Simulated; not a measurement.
# AlN (P6_3mc): Ca_Al, q = 0, part 2 of 2

One charge state (0) of a substitutional impurity in AlN (P6_3mc), run in a cell of 72 host atoms with 1 Al taken out and 1 Ca put in.

Plane-wave PAW DFT, r2SCAN; relaxation and single points of a defect supercell.

So far: The starting structure; Relaxation, r2SCAN.

### Step 3. Single point on the relaxed structure

Level of this step: plane-wave PAW DFT, r2SCAN; single point of a neutral defect supercell on the structure relaxed with r2SCAN; PAW set soft_1.

Defect states can disperse in a cell of this size, so the energy is taken again at a 2×2×2 shifted mesh, on the relaxed structure. This run also reports how far each state near the gap is spread, and the spin density at the nuclei.

The sampling is now a 2×2×2 shifted mesh.

q0_M1.point/input.yaml

```yaml
crystal:
  checkpoint: "../q0_M1.relax.run"
  host: checkpoint
basis:
  ecutwfc: 500
  xc_grid: 2
hamiltonian:
  xc: r2scan
  pseudopotentials: { kind: paw, paw: { folder: soft_1 } }
kpoints:
  mp_grid: { grid: [2, 2, 2], shift: [0.5, 0.5, 0.5] }
magnetization:
  spin_polarized: true
  initial_magnetization: 1
  spin_locking: { lock_magnetization: hard }
scf:
  occupations: { method: fermi_dirac, width: 0.01 }
  max_iter: 80
output:
  forces: true
  eigenvalues: true
  charged_corrections:
    epsilon: [4.49, 4.49, 4.72]
    static_epsilon: [8.15, 8.15, 9.65]
    defect_position: [0.444444, 0.555556, 0.499602]
  eigenstates: { localisation: true }
  populations: true
  efg: {}
checkpoint:
  read: "../q0_M1.relax.run"
  write: "../q0_M1.point.run"
  compress: false
  write_wavefunctions: false
  write_every: 100000
```

Launch:

```console
> dft run input.yaml --threads 4 --pin off --max-ram 7536MiB --backend cpu --events-out ev --progress --plain --runs-dir out
```

Numbers of over 12 decimals in the logs are rounded to 6 here.

The program printed:

```text
[...]
crystal.checkpoint: the structure is that of <dir>, a `relax` run, at its step 12: its result, under r2scan at a charge of 0 e; 72 atoms read, 0 with a starting moment; crystal.structure_sha256 for this input is
[...]
Crystal: 72 atoms, lattice volume = 748.907 Å³
Basis set: ecut = 500 eV, 18913 PW (Γ), exchange–correlation on 144×144×150 points (8 copies of the dense FFT grid, shifted against one another)
Bands: 220, of which v1, the nominal top of the filled ones, is band 148 counted from 1 (147 counted from 0)
Symmetry: 1 space group operations
[...]
k-points: 4 of 8 (time reversal used)
[...]
Stability of the state it starts from, as read at its close in the collinear treatment: not read, because the mixer in use, unlike msr1, does not test its closes by its own steps (another_mixer); its run was given moments
Starting moments: Σ|m| = 1 μB on 72 of 72 sites; this step starts from the density that it was given
[...]
SCF iter  12: F=-34702.037041 eV  HF=-34702.037041 eV  |F-HF|=1.99e-9  |Δ(HF+E_count)|=   1.05e-8  Δρ=1.16e-6 (↑7.58e-7 ↓1.16e-6)  dr2=1.72e-8  dr2_τ=2.29e-10  dr2_m=9.71e-10  M=1.000 μB ∫|m|=1.137 μB  ethr=1.17e-11  ⟨swp⟩=3.0  Hψ=3366  notcnv=0
SCF 1 converged in 12 iterations: F = -34702.037041 eV  dr2 = 1.72e-8
[...]
this state was not tested for a lower state beside it, because the mixer in use, unlike msr1, does not test its closes by its own steps (another_mixer; see scf.mixing.algorithm and scf.lower_state_search)
SCF converged after 12 iterations
Magnetization: 1.0000 μB (148.0000 up, 147.0000 down)
Absolute magnetization: 1.1404 μB (∫|ρ↑−ρ↓|, with the PAW one-centre terms)
[...]
Per-site moments (μB) at R_I (Å): [(-2.1815663276096966e-5, 0.773762), (-1.8800219760818185e-5, 0.756706), (0.00317718, 0.775322), [... 69 left out ...]
Free energy (F): -34702.037041 eV
[...]
Internal energy: -34702.036944 eV  (E = F + TS)
E sigma→0 (E₀):  -34702.036992 eV
Entropy (-TS):   -0.000097 eV (-0.001 meV/atom)
Fermi energy:    7.598462 (↑ 9.922114, ↓ 7.598462) eV
[...]
--- Forces (eV/Å), atoms counted from 1 ---
  atom   1  Al     0.01165353    -0.02413256    -0.02616804
  atom   2  Al    -0.04762598     0.03642642    -0.03681798
  [... 6 atoms left out ...]
  atom   9  Al     0.00197996    -0.03202820     0.02904601
  [... 1 atom left out ...]
  atom  11  N      0.07193254     0.02513518    -0.01847495
  [... 1 atom left out ...]
  atom  13  Al     0.02355704    -0.02289640    -0.03221209
  [... 20 atoms left out ...]
  atom  34  Ca    -0.07782381     0.05041935     0.02884175
  atom  35  N      0.09882084    -0.05686336    -0.01931226
  atom  36  N     -0.02581592     0.01647574     0.02864790
  atom  37  Al     0.03122626    -0.01687657    -0.01385406
  [... 2 atoms left out ...]
  atom  40  N     -0.03675813     0.01939681     0.08713480
  [... 2 atoms left out ...]
  atom  43  N      0.01366790    -0.06949893    -0.01957807
  [... 1 atom left out ...]
  atom  45  Al     0.02966899    -0.00539716    -0.03358300
  [... 27 atoms left out ...]
  max |Σ_I F_I| component: 5.87e-3 eV/Å
--- PAW observables at the nuclei: V_zz in 10²¹ V/m², potentials from the cell's mean, atoms counted from 1 ---
  [... 16 lines on atoms farther from the defect left out ...]
  atom   9  Al V_zz =    +0.505768   η = 0.6433   by run symmetry: allowed
            electrostatic potential = -1231.179301 V   contact ρ = 10108.151125 e/Å³   contact ρ_s (e/Å³): all electrons -0.024571, valence -0.023901
  [... 2 lines on atoms farther from the defect left out ...]
  atom  11  N  V_zz =    -1.254996   η = 0.0688   by run symmetry: allowed
[...]
atom  13  Al V_zz =    -1.196845   η = 0.0898   by run symmetry: allowed
[...]
atom  34  Ca V_zz =    +2.394385   η = 0.1849   by run symmetry: allowed
[...]
atom  35  N  V_zz =    +5.952140   η = 0.0496   by run symmetry: allowed
[...]
atom  36  N  V_zz =    +0.587762   η = 0.5311   by run symmetry: allowed
[...]
atom  37  Al V_zz =    -1.238436   η = 0.3027   by run symmetry: allowed
[...]
atom  40  N  V_zz =    -2.016641   η = 0.0725   by run symmetry: allowed
[...]
atom  43  N  V_zz =    -1.341310   η = 0.0606   by run symmetry: allowed
[...]
atom  45  Al V_zz =    -1.202409   η = 0.0988   by run symmetry: allowed
[...]
--- Band table (eV; the first three rows and the last of 8) ---
[...]
[... further k-points left out ...]
--- Löwdin populations: 72 sites ---
  site symbol       q [e]    m [muB]
     0     Al      1.8603    -0.0003
     1     Al      1.8946    -0.0018
  [... 6 atoms left out ...]
     8     Al      1.8969    -0.0029
  [... 1 atom left out ...]
    10      N      6.1551     0.1078
  [... 1 atom left out ...]
    12     Al      1.8928    -0.0004
  [... 20 atoms left out ...]
    33     Ca      8.1607     0.0103
    34      N      5.9448     0.5803
    35      N      6.0564     0.0172
    36     Al      1.8992    -0.0006
  [... 2 atoms left out ...]
    39      N      6.1753     0.0085
  [... 2 atoms left out ...]
    42      N      6.1576     0.1014
  [... 1 atom left out ...]
    44     Al      1.8926    -0.0004
  [... 27 atoms left out ...]
  spilling = 0.009041 (of n_electrons = 295.000000)
```

It took 3.3 min on 4 threads of Intel Xeon Platinum 8259CL at 2.50GHz (Skylake/Cascade Lake), shared host; peak memory 4.7 GiB; 12 min of CPU time.

Under r2SCAN at a 2×2×2 shifted mesh the largest force component on this structure is 0.10 eV/Å.

States next to the filling edge at the first k-point, on the run's own zero (eigenstates.tsv). The participation number counts the atoms that a state is spread over, of 72; bands count from 0.

| spin | band | energy (eV) | occupation | participation | largest share on | share |
| --- | --- | --- | --- | --- | --- | --- |
| down | 141 | 6.626 | 1.00 | 35.1 | N43 | 0.06 |
| down | 142 | 6.665 | 1.00 | 43.5 | N43 | 0.05 |
| down | 143 | 6.753 | 1.00 | 37.1 | N11 | 0.07 |
| down | 144 | 6.981 | 1.00 | 13.4 | N43 | 0.17 |
| down | 145 | 7.125 | 1.00 | 7.4 | N40 | 0.32 |
| down | 146 | 7.385 | 1.00 | 8.4 | N43 | 0.22 |
| down | 147 | 7.760 | 0.00 | 4.8 | N35 | 0.41 |
| down | 148 | 12.819 | 0.00 | 26.0 | Ca34 | 0.15 |
| down | 149 | 12.961 | 0.00 | 47.4 | Ca34 | 0.07 |
| down | 150 | 13.112 | 0.00 | 56.9 | Ca34 | 0.06 |
| down | 151 | 13.140 | 0.00 | 55.4 | Ca34 | 0.06 |
| up | 142 | 6.630 | 1.00 | 43.2 | N11 | 0.04 |
| up | 143 | 6.670 | 1.00 | 40.6 | N43 | 0.06 |
| up | 144 | 6.744 | 1.00 | 41.2 | N43 | 0.05 |
| up | 145 | 6.990 | 1.00 | 8.9 | N11 | 0.22 |
| up | 146 | 7.074 | 1.00 | 11.4 | N11 | 0.18 |
| up | 147 | 7.242 | 1.00 | 8.3 | N40 | 0.26 |
| up | 148 | 12.805 | 0.00 | 25.0 | Ca34 | 0.15 |
| up | 149 | 12.948 | 0.00 | 45.0 | Ca34 | 0.08 |
| up | 150 | 13.097 | 0.00 | 55.9 | Ca34 | 0.06 |
| up | 151 | 13.126 | 0.00 | 56.0 | Ca34 | 0.06 |
| up | 152 | 13.189 | 0.00 | 55.8 | Ca34 | 0.06 |

Under r2SCAN at the first k-point of a 2×2×2 shifted mesh, the highest filled state is spin down, spread over 8 of 72 atoms, and the lowest empty one, 0.38 eV above it, is spin down, spread over 5 of 72 atoms.

Valence electrons by atom (Löwdin), nearest atoms first, with the excess over far atoms of the same element, which can also hold differences between inequivalent host sites (the log counts sites from 0):

| atom | distance from the centre (Å) | electrons | excess |
| --- | --- | --- | --- |
| Ca34 | 0.12 | 8.161 | - |
| N40 | 2.14 | 6.175 | 0.106 |
| N11 | 2.16 | 6.155 | 0.085 |
| N43 | 2.16 | 6.158 | 0.088 |
| N35 | 2.28 | 5.945 | -0.125 |
| N36 | 3.01 | 6.056 | -0.013 |
| Al13 | 3.11 | 1.893 | 0.033 |
| Al45 | 3.12 | 1.893 | 0.033 |

The largest moments in the atoms' spheres: N35 0.40, N59 0.07, N11 0.07, N27 0.07, N43 0.07, Ca34 0.03 μB.

Contact couplings A = (2/3) μ0 ge μB gN μN ρs / (2S h), for each element's most abundant magnetic isotope:

| atom | isotope | distance from the centre (Å) | contact spin density (e/Å³) | A (MHz) |
| --- | --- | --- | --- | --- |
| N35 | 14N | 2.28 | 0.551 | 26.4 |
| Al58 | 27Al | 3.18 | -0.151 | -26.0 |
| Al26 | 27Al | 3.18 | -0.150 | -25.8 |
| Al33 | 27Al | 3.19 | -0.108 | -18.7 |
| Ca34 | 43Ca | 0.12 | 0.222 | -9.9 |
| Al10 | 27Al | 3.13 | -0.0364 | -6.3 |
| Al42 | 27Al | 3.13 | -0.0340 | -5.9 |
| Al50 | 27Al | 5.38 | -0.0335 | -5.8 |
| Al9 | 27Al | 3.13 | -0.0246 | -4.2 |
| Al41 | 27Al | 3.13 | -0.0233 | -4.0 |

From the caveats of place-levels on the r2SCAN run of this state at a 2×2×2 shifted mesh, each cut to its opening words:

- charge 0 (1 μB): its displacements don't fall off away from the defect: farther atoms stand 0.014 Å off the host's places
- charge 0 (1 μB): flagged: stability check not made

### Step 4. Outcome

| Property | Result |
| --- | --- |
| charge | 0 |
| total moment | 1.00 μB, locked in the input |
| energy gained in the first finished relaxation of this state as set up | 5.32 eV, from the randomly displaced start |
| largest displacement from the ideal sites | 0.39 Å |
| neighbours of Ca34 | N 2.17, N 2.17, N 2.18, N 2.23, N 2.92, Al 3.07, Al 3.07, Al 3.07, Al 3.12, Al 3.12 Å |
| move of Ca34 off its site | 0.12 Å |
| highest filled state at the first k-point | spin down, spread over 8 of 72 atoms |
| lowest empty state at the first k-point | 0.38 eV above it, spin down, spread over 5 of 72 atoms |
| largest moment in an atom's sphere | 0.40 μB on N35 |
| largest contact hyperfine coupling | 26 MHz (14N, N35) |

**Reading.** At charge 0 the cell relaxes by 5.32 eV from its start (a figure that depends in part on that start) in its first finished relaxation; after the last one (r2SCAN) atoms stand up to 0.39 Å from the ideal sites; at the first k-point the highest filled state is spread over 8 of 72 atoms and the lowest empty one lies 0.38 eV above it. place-levels (r2SCAN) holds charge 0 at 1 μB, and puts (+1/0) at 0.18 eV and (0/−1) at 0.79 eV above the valence top, with a gap of 4.88 eV. The energy fell by 5.321 eV from the randomly displaced start; against the sites as typed, N35 ends farthest off, by 0.39 Å, once the mean shift is taken out. Keep in mind: r2SCAN makes the gap too small and tends to spread out bound carriers.

[Logs are printed without paths, hosts, clocks, repeated set-up lines and the standing remarks that a program may print on its own settings, such as how far it seeks lower states.]

[Hosts, paths, dates, database ids (printed as entryN), source tags and the programs' standing remarks are cut or masked in the printed files.]

[A defect's name tells the site on which it was built; relaxed atoms can leave that site.]

[For some hosts the program warned that the k-mesh of the response run may be too coarse for force constants and the static dielectric constant; such warnings are not shown here.]
